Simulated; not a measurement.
**Lattice dynamics of PbS (Galena, Fm-3m)**

How does PbS (Galena, Fm-3m) vibrate, and is this structure a minimum?

Program: an electronic-structure code. Level of theory: DFT LDA, scalar-relativistic, plane waves, PAW. Results are calculated unless marked as measured.

This is a report of a sequence of runs, with most program output left out.

The database entry behind the starting cell differs from later determinations by our own check (about 0.1 % short), so it need not match the best structure at ambient conditions.

## Step 1: The structure

It takes space group Fm-3m (No. 225, cubic). The conventional cell has a = 5.931 Å, b = 5.931 Å, c = 5.931 Å, α = 90.00°, β = 90.00°, γ = 90.00°. Pb has 6 S at 2.97 Å nearest. S has 6 Pb at 2.97 Å nearest. Farther neighbours and most contacts between anions are not listed.

## Step 2: Relaxation

The cell and atoms are relaxed, since residual forces and stress would shift the frequencies.

input.yaml

```yaml
crystal:
  lattice:
    - [0.0, 2.96575, 2.96575]
    - [2.96575, 0.0, 2.96575]
    - [2.96575, 2.96575, 0.0]
  atoms:
    - { symbol: Pb, position: [0.0, 0.0, 0.0] }
    - { symbol: S, position: [0.5, 0.5, 0.5] }
kpoints:
  mp_grid: { grid: [10, 10, 10] }
hamiltonian:
  xc: lda
scf:
  occupations: { method: gaussian, width: 0.01 }
output:
  forces: true
  stress: true
  eigenvalues: true
  write_density: true
  write_potential: true
  elf: true
  volumetric_format: npy
relax:
  adjacent_minimum: "off"
  f_tol: 0.005
  max_steps: 80
  cell: { stress_tol: 0.05 }
```

Run with:

```sh
$ dft run input.yaml --threads 4 --pin off --max-ram 7168MiB --backend cpu --events-out ev --progress --plain --runs-dir out
```

Wall time 7.7 s (4 threads of Arm Neoverse N1, shared host); peak memory 0.35 GiB.

Step by step:

```csv
step,energy less that of the first step (eV),largest force component (eV/Å),pressure (GPa),volume (Å³)
1,0.0000,0.0000,-2.58,52.17
2,-0.0111,0.0000,1.83,48.57
3,-0.0188,0.0000,-0.06,50.00
4,-0.0188,0.0000,0.00,49.95
5*,-0.0186,0.0000,0.00,49.95
```

Relaxation steps marked * repeat the geometry before them on a plane-wave basis chosen anew for their cell, so energy and pressure can jump there.

The run keeps the 48 symmetry operations that it works with, so distortions that break them were not tested.

```csv
"conventional cell, symmetrised",before,after,change
a (Å),5.931,5.846,-1.4 %
b (Å),5.931,5.846,-1.4 %
c (Å),5.931,5.846,-1.4 %
volume (Å³/atom),26.09,24.98,-4.3 %
```

Final coordinates:

```xyz
2
Lattice="0.0000 2.9231 2.9231 2.9231 0.0000 2.9231 2.9231 2.9231 0.0000" Properties=species:S:1:pos:R:3 pbc="T T T"
Pb    0.0000    0.0000    0.0000
S     2.9231    2.9231    2.9231
```

Numbers from this step:

| Item | Value |
| --- | --- |
| pressure | -0.001435 GPa |
| volume per atom | 24.98 Å³ |
| gap on the k-mesh | 0.06444 eV |
| direct gap on mesh | 0.06444 eV |

Electrostatic potential energy in the ac plane of the conventional cell at fractional y = 0.000, with atoms of Pb and S within 0.2 Å of it. With pseudopotentials it is smooth inside the atoms' cores, unlike the true potential.

Ten even steps from '_' (-32 eV) to '@' (12 eV), each cell a mean:
```
::__::%%@@%%::__....**@@%%++__..
____++%%@@@@**::::==%%@@@@##::__
==**%%@@@@@@@@%%##%%@@@@@@@@##++
%%@@@@@@@@@@@@@@@@@@@@@@@@@@@@%%
@@@@@@@@@@@@%%%%##%%@@@@@@@@@@@@
++##@@@@@@%%++::..--##@@@@@@%%**
__::##@@@@**________--%%@@%%==..
::__++@@%%==__::--__..##@@##::..
....**@@%%++__..::__::%%@@%%::__
::==%%@@@@##::______++%%@@@@**::
##%%@@@@@@@@##++==**%%@@@@@@@@%%
@@@@@@@@@@@@@@%%%%@@@@@@@@@@@@@@
##%%@@@@@@@@@@@@@@@@@@@@@@@@%%%%
..--##@@@@@@%%**++##@@@@@@%%++::
____--%%@@%%==..__::##@@@@**____
--__..##@@##::..::__++@@%%==__::
```
Columns run along a (5.8 Å; values clipped at the 3rd and 97th percentile), rows up along c (5.8 Å), edges of the conventional cell, whose origin can differ from the input's. Atoms in or near the plane, at fractional coordinates: Pb at (0.00, 0.00), Pb at (0.50, 0.50), S at (0.50, 0.00), S at (0.00, 0.50).

Valence density in the ac plane of the conventional cell at fractional y = 0.000, with atoms of Pb and S within 0.2 Å of it. It is the smooth field of the valence electrons, not physical close to the nuclei.

Values in units of 1e0 e/Å³, 16 rows by 16 columns, each cell a mean:
```
7.2 4.0 1.2 0.3 0.2 0.5 1.0 0.9 0.7 1.1 0.7 0.3 0.2 0.7 2.5 6.0
2.9 1.7 0.6 0.2 0.2 0.3 0.7 1.0 1.0 0.9 0.5 0.2 0.2 0.4 1.1 2.5
0.8 0.5 0.2 0.1 0.1 0.2 0.3 0.5 0.6 0.4 0.2 0.1 0.1 0.2 0.4 0.7
0.3 0.2 0.1 0.1 0.1 0.1 0.2 0.2 0.3 0.2 0.1 0.1 0.1 0.1 0.2 0.2
0.3 0.3 0.2 0.1 0.1 0.1 0.2 0.3 0.4 0.3 0.2 0.1 0.1 0.1 0.2 0.3
0.8 0.6 0.3 0.2 0.1 0.2 0.6 1.2 1.4 0.9 0.4 0.2 0.1 0.2 0.5 0.7
1.0 1.0 0.6 0.3 0.2 0.5 1.7 4.0 4.7 2.7 0.9 0.3 0.2 0.4 0.9 1.1
0.3 1.0 0.8 0.3 0.3 0.8 2.9 7.2 8.7 4.7 1.4 0.4 0.3 0.6 1.0 0.7
0.7 1.1 0.7 0.3 0.2 0.7 2.5 6.0 7.2 4.0 1.2 0.3 0.2 0.5 1.0 0.9
1.0 0.9 0.5 0.2 0.2 0.4 1.1 2.5 2.9 1.7 0.6 0.2 0.2 0.3 0.7 1.0
0.6 0.4 0.2 0.1 0.1 0.2 0.4 0.7 0.8 0.5 0.2 0.1 0.1 0.2 0.3 0.5
0.3 0.2 0.1 0.1 0.1 0.1 0.2 0.2 0.3 0.2 0.1 0.1 0.1 0.1 0.2 0.2
0.4 0.3 0.2 0.1 0.1 0.1 0.2 0.3 0.3 0.3 0.2 0.1 0.1 0.1 0.2 0.3
1.4 0.9 0.4 0.2 0.1 0.2 0.5 0.7 0.8 0.6 0.3 0.2 0.1 0.2 0.6 1.2
4.7 2.7 0.9 0.3 0.2 0.4 0.9 1.1 1.0 1.0 0.6 0.3 0.2 0.5 1.7 4.0
8.7 4.7 1.4 0.4 0.3 0.6 1.0 0.7 0.3 1.0 0.8 0.3 0.3 0.8 2.9 7.2
```
Columns run along a (5.8 Å), rows up along c (5.8 Å), edges of the conventional cell, whose origin can differ from the input's. Atoms in or near the plane, at fractional coordinates: Pb at (0.00, 0.00), Pb at (0.50, 0.50), S at (0.50, 0.00), S at (0.00, 0.50).

ELF in the ac plane of the conventional cell at fractional y = 0.000, with atoms of Pb and S within 0.2 Å of it. It is the smooth field of the valence electrons, not physical close to the nuclei.

Values, 16 rows by 16 columns, each cell a mean:
```
0.04 0.20 0.39 0.28 0.38 0.75 0.79 0.43 0.30 0.69 0.83 0.56 0.26 0.36 0.31 0.09
0.28 0.38 0.38 0.24 0.30 0.66 0.82 0.79 0.78 0.83 0.77 0.46 0.21 0.32 0.40 0.31
0.37 0.35 0.27 0.15 0.18 0.44 0.66 0.75 0.77 0.72 0.56 0.27 0.13 0.22 0.32 0.36
0.27 0.23 0.17 0.09 0.08 0.18 0.30 0.38 0.39 0.34 0.23 0.11 0.07 0.13 0.21 0.26
0.58 0.52 0.37 0.18 0.09 0.15 0.24 0.28 0.29 0.26 0.19 0.10 0.11 0.27 0.46 0.56
0.83 0.80 0.68 0.37 0.17 0.27 0.38 0.39 0.38 0.39 0.33 0.19 0.23 0.56 0.77 0.83
0.59 0.78 0.80 0.52 0.23 0.35 0.38 0.20 0.15 0.30 0.39 0.26 0.34 0.72 0.83 0.69
0.13 0.59 0.83 0.58 0.27 0.37 0.28 0.04 0.02 0.15 0.38 0.29 0.39 0.77 0.78 0.30
0.30 0.69 0.83 0.56 0.26 0.36 0.31 0.09 0.04 0.20 0.39 0.28 0.38 0.75 0.79 0.43
0.78 0.83 0.77 0.46 0.21 0.32 0.40 0.31 0.28 0.38 0.38 0.24 0.30 0.66 0.82 0.79
0.77 0.72 0.56 0.27 0.13 0.22 0.32 0.36 0.37 0.35 0.27 0.15 0.18 0.44 0.66 0.75
0.39 0.34 0.23 0.11 0.07 0.13 0.21 0.26 0.27 0.23 0.17 0.09 0.08 0.18 0.30 0.38
0.29 0.26 0.19 0.10 0.11 0.27 0.46 0.56 0.58 0.52 0.37 0.18 0.09 0.15 0.24 0.28
0.38 0.39 0.33 0.19 0.23 0.56 0.77 0.83 0.83 0.80 0.68 0.37 0.17 0.27 0.38 0.39
0.15 0.30 0.39 0.26 0.34 0.72 0.83 0.69 0.59 0.78 0.80 0.52 0.23 0.35 0.38 0.20
0.02 0.15 0.38 0.29 0.39 0.77 0.78 0.30 0.13 0.59 0.83 0.58 0.27 0.37 0.28 0.04
```
Columns run along a (5.8 Å), rows up along c (5.8 Å), edges of the conventional cell, whose origin can differ from the input's. Atoms in or near the plane, at fractional coordinates: Pb at (0.00, 0.00), Pb at (0.50, 0.50), S at (0.50, 0.00), S at (0.00, 0.50).

In this step the volume went from 26.09 to 24.98 Å³/atom.

## Step 3: Relaxing to small forces for the phonons

Phonons need a cell at rest on their own settings, so the relaxation is repeated with tight tolerances on forces and stress, using the mesh and the filling of the phonon run that follows.

input.yaml

```yaml
crystal:
  lattice:
    - [0.0, 2.9230646698, 2.9230646698]
    - [2.9230646698, 0.0, 2.9230646698]
    - [2.9230646698, 2.9230646698, 0.0]
  atoms:
    - { symbol: Pb, position: [0.0, 0.0, 0.0] }
    - { symbol: S, position: [0.5, 0.5, 0.5] }
kpoints:
  mp_grid: { grid: [12, 12, 12] }
hamiltonian:
  xc: lda
scf:
  occupations: { method: gaussian, width: 0.01 }
output:
  forces: true
  stress: true
  eigenvalues: true
relax:
  adjacent_minimum: "off"
  f_tol: 0.001
  max_steps: 60
  cell: { stress_tol: 0.01 }
```

Wall time 4.9 s (4 threads); peak memory 0.37 GiB.

Little changed from the start: no atom moved by 0.005 Å and no cell edge by 0.1 %.

This step gave:

```
pressure           : -7.59e-5 GPa
gap on the k-mesh  : 0.06431 eV
direct gap on mesh : 0.06431 eV
```

The forces vanish by symmetry and the pressure is 0.000 GPa, within the tolerances set. The cell now holds 24.98 Å³/atom.

## Step 4: Linear response at the zone centre

The zone centre comes first: it holds the modes that light can see, as far as symmetry allows. No field response is asked.

input.yaml: that of step 3 with these lines changed.

```diff
@@ -15,9 +15,4 @@
 output:
-  forces: true
-  stress: true
   eigenvalues: true
-relax:
-  adjacent_minimum: "off"
-  f_tol: 0.001
-  max_steps: 60
-  cell: { stress_tol: 0.01 }
+phonons:
+  method: dfpt
```

Wall time 19 s (4 threads); peak memory 0.61 GiB.

This step gave:

| Quantity | Value |
| --- | --- |
| sum-rule residual before enforcement | 2.71e-5 eV/Å² |
| point group | m-3m |
| highest optical mode at the zone centre (no LO-TO term) | 58.85 cm⁻¹ |
| lowest optical zone-centre mode | 58.85 cm⁻¹ |

Without the LO-TO term. Patterns of degenerate modes are one choice out of their space. Modes at Γ, with each element's share of the kinetic energy:

```csv
mode,frequency (cm⁻¹),symmetry,Pb %,S %
1,0.0,acoustic,87,13
2,0.0,acoustic,87,13
3,0.0,acoustic,87,13
4,58.9,T1u,13,87
5,58.9,T1u,13,87
6,58.9,T1u,13,87
```

Displacements in mode 4 (58.9 cm⁻¹), the largest set to 1:
```
Pb1 -0.15  0.00  0.00
S2   1.00  0.00  0.00
```

Before it was imposed, the acoustic sum rule was missed by 2.7e-5 eV/Å². Small misses are needed for a sound result but don't prove that mesh and cutoff are converged. The lowest optical mode is real, 58.9 cm⁻¹.

## Step 5: Phonons on a q mesh

Stability and thermal properties need the whole zone. Linear response on a 4×4×4 q mesh gives force constants as far as a supercell of that size would.

input.yaml: that of step 4 with these lines changed.

```diff
@@ -18 +18,8 @@
   method: dfpt
+  qmesh: [4, 4, 4]
+  temperatures: { t_max: 1000, t_step: 50 }
+  qpath:
+    path:
+      - [[0.0, 0.0, 0.0], [0.5, 0.0, 0.5], [0.625, 0.25, 0.625]]
+      - [[0.375, 0.375, 0.75], [0.0, 0.0, 0.0], [0.5, 0.5, 0.5], [0.5, 0.25, 0.75], [0.5, 0.0, 0.5]]
+    npoints: 10
```

Elapsed: 16 min, on 4 threads; peak memory 2.7 GiB.

This step gave:

```
sum-rule residual before enforcement                    : 3.20e-5 eV/Å²
lowest frequency on the path                            : 0 cm⁻¹
highest frequency on the path or at a solved wavevector : 243.6 cm⁻¹
mean frequency                                          : 117.5 cm⁻¹
Debye temperature (second moment)                       : 249 K
logarithmic mean frequency                              : 98.9 cm⁻¹
lowest mode on the q mesh (acoustic modes at Γ apart)   : 33.61 cm⁻¹
zero-point energy per atom                              : 21.86 meV
heat capacity at 300 K                                  : 24.11 J/(mol atoms K)
vibrational entropy at 300 K                            : 43.97 J/(mol atoms K)
```

Frequencies (cm⁻¹) solved at each irreducible wavevector; negative means imaginary. Frequencies by wavevector, by row:

```csv
q in reciprocal lattice units,star,mode 1,mode 2,mode 3,mode 4,mode 5,mode 6
0 0 0,1,0,0,0,58.9,58.9,58.9
0 0 0.25,8,40.9,40.9,74.4,172.6,172.6,235.1
0 0 -0.5,4,55.9,55.9,108.8,204.3,204.3,238
0 0.25 0.25,6,33.6,33.6,83.7,112.4,112.4,215.8
0 0.25 -0.5,24,49.7,55.2,83.9,168.5,169.4,206.1
0 0.25 -0.25,12,48.7,53.3,95.8,126.8,196.7,227.6
0 -0.5 -0.5,3,41.2,41.2,61.4,81.4,108.6,108.6
0.25 -0.5 -0.25,6,56.4,56.4,74.3,123.4,123.4,208.1
```

Interpolated from a 4×4×4 q mesh, with the LO-TO term (at Γ the limit along the path; where Γ stands inside the path, tables give the limit on arrival). The phonon branches at the labelled points (cm⁻¹):

```csv
point,branch 1,branch 2,branch 3,branch 4,branch 5,branch 6
Γ,0,0,0,59,59,171
halfway,34,34,84,112,112,216
X,41,41,61,81,109,109
halfway,44,52,62,99,129,144
U,49,60,73,122,164,194
jump to K,49,60,73,122,164,194
halfway,41,48,85,132,190,234
Γ,0,0,0,59,59,171
halfway,41,41,74,173,173,235
L,56,56,109,204,204,238
halfway,54,54,93,171,182,226
W,56,56,74,123,123,208
halfway,50,57,61,107,126,172
X,41,41,61,81,109,109
```

Tetrahedra on a 20×20×20 mesh, mean over bins of 2 cm-1. Interpolated from a 4×4×4 q mesh. Table of phonon density of states by wavenumber; read off at these points:

wavenumber (cm⁻¹), phonon density of states (1/cm⁻¹/cell) and a bar:
```
      1.0      0.000 
      7.0      0.000 
     15.0      0.001 
     21.0      0.003 
     27.0      0.007 #
     33.0      0.015 ##
     41.0      0.035 ######
     47.0      0.076 ############
     53.0      0.185 ##############################
     55.0      0.187 ##############################
     61.0      0.005 #
     67.0      0.012 ##
     73.0      0.017 ###
     81.0      0.030 #####
     85.0      0.040 #######
     87.0      0.035 ######
     93.0      0.034 #####
     99.0      0.015 ##
    107.0      0.006 #
    113.0      0.007 #
    119.0      0.015 ##
    127.0      0.026 ####
    131.0      0.043 #######
    133.0      0.037 ######
    139.0      0.026 ####
    147.0      0.022 ####
    153.0      0.021 ###
    159.0      0.021 ###
    165.0      0.021 ###
    173.0      0.022 ###
    179.0      0.023 ####
    185.0      0.025 ####
    193.0      0.029 #####
    199.0      0.027 ####
    205.0      0.015 ##
    213.0      0.017 ###
    219.0      0.022 ####
    225.0      0.026 ####
    231.0      0.027 ####
    239.0      0.013 ##
    245.0      0.000
```

The partial phonon density of states has structure finer than the step of the table below, so its rows give means over 10 cm⁻¹, whole bins alone (the curve runs from -10 to 261 cm⁻¹). Peaks (cm⁻¹: height): Pb 53.0: 0.155, 85.4: 0.0352; S 129.7: 0.0380, 143.3: 0.0317, 157.0: 0.0238, 172.3: 0.0289, 196.1: 0.0351, 225.1: 0.0265.

Phonopy on the run's constants, 17x17x17 mesh, Gaussian sigma 2.0 cm-1. Interpolated from a 4×4×4 q mesh. The partial phonon density of states by wavenumber; means over each step; values in 1/cm⁻¹/cell:

```csv
wavenumber (cm⁻¹),Pb,S
0,5.2e-5,6.8e-6
10,3.9e-4,3.3e-5
20,0.00256,1.6e-4
30,0.0107,5.0e-4
40,0.0357,0.00129
50,0.110,0.00174
60,0.0438,5.8e-4
70,0.0141,8.1e-4
80,0.0276,0.00154
90,0.0315,0.00203
100,0.0137,0.00297
110,0.00178,0.00579
120,6.0e-4,0.0158
130,0.00120,0.0334
140,9.2e-4,0.0237
150,6.8e-4,0.0192
160,6.5e-4,0.0191
170,6.2e-4,0.0231
180,4.3e-4,0.0208
190,3.8e-4,0.0262
200,2.5e-4,0.0261
210,2.5e-4,0.0169
220,3.6e-4,0.0221
230,5.7e-4,0.0250
240,3.2e-4,0.0109
250,7.8e-6,1.7e-4
```

Second derivatives of the energy by pair, one row for each kind of neighbour of each atom listed. Each entry sums the pair over the periodic images of the supercell that the q mesh stands for, and in a polar crystal it holds the long-range dipole part too. Force constants by pair, by row:

```csv
atom,neighbour,distance (Å),third of the trace (eV/Å²),along the pair's line (eV/Å²)
Pb1,itself,0,3.477,–
Pb1,S,2.923,-0.3618,-0.6269
Pb1,Pb,4.134,-0.0434,-0.7608
Pb1,S,5.063,0.0095,0.1193
Pb1,Pb,5.846,-0.2377,-0.6897
Pb1,S,6.536,0.0269,0.1538
Pb1,Pb,7.16,-0.02,-0.0788
S2,itself,0,3.691,–
S2,Pb,2.923,-0.3618,-0.6269
S2,S,4.134,0.013,-0.219
S2,Pb,5.063,0.0095,0.1193
S2,S,5.846,-0.3689,-0.9662
S2,Pb,6.536,0.0269,0.1538
S2,S,7.16,-0.0079,-0.0505
```

Harmonic thermodynamic functions per atom, from the density of states. Interpolated from a 4×4×4 q mesh. Thermodynamic functions, by row:

```csv
T (K),F_vib (meV/atom),S (J/mol-atom/K),C_V (J/mol-atom/K)
0,21.86,0,0
50,20.28,8.485,12.16
100,12.93,19.46,19.23
200,-15.62,34.36,23.16
300,-56.51,43.97,24.11
400,-105.9,50.96,24.47
500,-161.6,56.44,24.64
600,-222.5,60.94,24.73
700,-287.7,64.75,24.79
800,-356.6,68.07,24.82
900,-428.7,70.99,24.85
1000,-503.6,73.61,24.86
```

Harmonic mean-square displacement, third of the trace. Interpolated from a 4×4×4 q mesh. Mean square displacements, by row:

```csv
T (K),Pb1 U_eq (Å²),S2 U_eq (Å²)
0,0.00147,0.00333
100,0.00432,0.00464
300,0.01246,0.01091
600,0.02482,0.0212
```

Symmetry leaves 8 wavevectors to solve. The lowest mode among them, the acoustic zeros apart, lies at q = (0, 0.25, 0.25) and is real, 33.6 cm⁻¹.

## Step 6: Isotope substitution, element Pb, natural mass 207.2 amu

An isotope changes the mass and not the force constants, so no new electronic calculation is needed; the shifts show which modes move this element.

The same force constants with the mass of Pb changed from 207.200 to 203.973 u (phonopy, no LO-TO term). Both lists are sorted by frequency; levels can cross, so a row need not hold one and the same mode. Modes under 3 cm⁻¹ are left out. Isotope shifts, by row:

```csv
q,rank,natural mass (cm⁻¹),changed mass (cm⁻¹)
0 0 0,4,58.85,58.92
0 0 0,5,58.85,58.92
0 0 0,6,58.85,58.92
0 0 0.25,1,40.89,41.2
0 0 0.25,2,40.89,41.2
0 0 0.25,3,74.39,74.93
0 0 0.25,4,172.6,172.6
0 0 0.25,5,172.6,172.6
0 0 0.25,6,235.1,235.2
0 0 -0.5,1,55.91,56.35
0 0 -0.5,2,55.91,56.35
0 0 -0.5,3,108.8,109.6
0 0 -0.5,4,204.3,204.3
0 0 -0.5,5,204.3,204.3
0 0 -0.5,6,238,238
0 0.25 0.25,1,33.61,33.86
0 0.25 0.25,2,33.61,33.86
0 0.25 0.25,3,83.65,84.3
0 0.25 0.25,4,112.4,112.4
0 0.25 0.25,5,112.4,112.4
0 0.25 0.25,6,215.8,215.8
```

A mode of this element alone would shift by +0.79 %. The highest zone-centre frequency without the field goes from 58.9 to 58.9 cm⁻¹ (+0.1 %). The product of the frequency ratios over all optical modes at Γ is 1.004; the product rule, (m/m′)^(3k/2) (M′/M)^(3/2) with k = 1 such atoms and M the mass of the cell, gives 1.003.

## Step 7: Another isotope, element S, natural mass 32.06 amu

The same for S, from 32.06 to 33.97 u.

A mode of this element alone would shift by -2.85 %. The highest zone-centre frequency without the field goes from 58.9 to 57.4 cm⁻¹ (-2.5 %). The product of the frequency ratios over all optical modes at Γ is 0.928; the product rule, (m/m′)^(3k/2) (M′/M)^(3/2) with k = 1 such atoms and M the mass of the cell, gives 0.928.

## Step 8: Results

- space group after relaxation (within 0.01 Å): Fm-3m
- volume per atom: 25.0 Å³
- gap on the k-mesh: 0.0643 eV
- highest optical mode at the zone centre (no LO-TO term): 58.9 cm⁻¹
- lowest optical zone-centre mode: 58.9 cm⁻¹
- lowest mode on the q mesh (acoustic modes at Γ apart): 33.6 cm⁻¹
- highest frequency on the path or at a solved wavevector: 244 cm⁻¹
- zero-point energy per atom: 21.9 meV
- heat capacity at 300 K: 24.1 J/(mol atoms K)
- vibrational entropy at 300 K: 44.0 J/(mol atoms K)
- Debye temperature (second moment): 249 K
- imaginary modes on the 4×4×4 q mesh: none

In words: The structure is a minimum as far as tested: no mode is imaginary at the 8 irreducible wavevectors of the 4×4×4 mesh, and the softest away from the acoustic zeros lies at 34 cm⁻¹. Without the field, the optical modes at Γ form one degenerate level at 59 cm⁻¹. The highest mode in this list at Γ, 58.9 cm⁻¹, is mostly motion of S (87 % of the kinetic energy). Spin-orbit coupling is left out, which can matter for the heavy elements here. A phonon run warned that its eigensolver left some bands unconverged in a pass. These are harmonic frequencies at zero temperature: anharmonic shifts, linewidths and thermal expansion are left out.

[Logs are printed without paths, hosts, clocks, repeated set-up lines and the standing remarks that a program may print on its own settings, such as how far it seeks lower states.]

[Hosts, paths, dates, database ids (printed as entryN), source tags and the programs' standing remarks are cut or masked in the printed files.]
